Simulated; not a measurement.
# AlN (F-43m): top mode with the field, highest of q along x, y and z against volume, fitted and tested on a withheld row

System: AlN (F-43m), 1 N and 1 Al in the cell. From the study “AlN (F-43m): zone-centre modes under pressure”.

Method: DFT PBE, scalar-relativistic, plane waves, PAW; PAW set soft_1. Settings shared by all rows: cutoff 420 eV. These are harmonic frequencies at zero temperature: anharmonic shifts, linewidths and thermal expansion are left out. Only the zone centre was solved, so an instability at another wavevector cannot show here.

Each row is one cell with its response, relaxed at fixed volume as far as symmetry leaves anything free; energies are extrapolated to zero smearing, and E0 is that at rest; shape and atoms are relaxed in each cell where symmetry leaves them free.

Results; the value marked ? is withheld:

| volume (Å³/atom) | top mode with the field, highest of q along x, y and z (cm⁻¹) |
| --- | --- |
| 9.5997 | 972.1 |
| 9.813 | 950.0 |
| 10.026 | 928.7 |
| 10.24 | 908.0 |
| 10.453 | 888.2 |
| 10.56 | 878.5 |
| 10.666 | 868.9 |
| 10.88 | 850.3 |
| 11.093 | 832.2 |
| 11.306 | ? |

**Question.** Choose a law, fit it, and give the withheld top mode with the field, highest of q along x, y and z (volume = 11.306 Å³/atom).

**Law.** A mode with a constant Grüneisen parameter γ obeys ln ω = const − γ ln V, a straight line in u = ln(V/10.56). In symbols, ln ω = c0 + c1 u, with top mode with the field, highest of q along x, y and z in cm⁻¹.

**Fit.** Least squares on 9 rows: the means are -0.0191636 for u and 6.79837 for ln ω; the sums about the means are Sxx = 0.0183262 and Sxy = -0.019684. So c1 = Sxy/Sxx = -1.0741 and c0 = 6.79837 − c1 × (-0.0191636) = 6.77778.

| volume (Å³/atom) | u | ln ω | computed | fit | computed − fit |
| --- | --- | --- | --- | --- | --- |
| 9.5997 | -0.095341 | 6.8795 | 972.1 | 972.81 | -0.71 |
| 9.813 | -0.073365 | 6.8565 | 950.0 | 950.11 | -0.11 |
| 10.026 | -0.051892 | 6.8338 | 928.7 | 928.45 | 0.25 |
| 10.24 | -0.030772 | 6.8112 | 908.0 | 907.63 | 0.37 |
| 10.453 | -0.010184 | 6.7892 | 888.2 | 887.78 | 0.42 |
| 10.56 | 0 | 6.7782 | 878.5 | 878.12 | 0.38 |
| 10.666 | 0.0099878 | 6.7672 | 868.9 | 868.75 | 0.15 |
| 10.88 | 0.029853 | 6.7456 | 850.3 | 850.41 | -0.11 |
| 11.093 | 0.049241 | 6.7241 | 832.2 | 832.88 | -0.68 |

The slope gives γ = −c1 = 1.07: the frequency falls as the cell expands.

**Prediction.** At volume = 11.306 Å³/atom, u = 0.06826, the fit gives ln ω = 6.7045, so the law predicts 816.04 cm⁻¹. The computed value is 814.8 cm⁻¹, 1.24 below the prediction (0.2 % of it). The row lies beyond the fitted rows, so this is an extrapolation.

Wall times in the study that this comes from, which may hold more runs than are used here (PBE, AlN, 2 atoms, cutoff 420 eV), all on 4 threads of Arm Neoverse V1, shared host:

| run | k-mesh | runs | wall time |
| --- | --- | --- | --- |
| cell relaxation | 10×10×10 | 1 | 2.9 s |
| cell relaxation | 12×12×12 | 1 | 1.8 s |
| DFPT phonons and Raman tensors | 12×12×12 | 1 | 34 s |
| SCF | 12×12×12 | 9 | 0.53 to 0.66 s each |
| DFPT phonons | 12×12×12 | 9 | 5.9 to 12 s each |

[Hosts, paths, dates, database ids (printed as entryN), source tags and the programs' standing remarks are cut or masked in the printed files.]
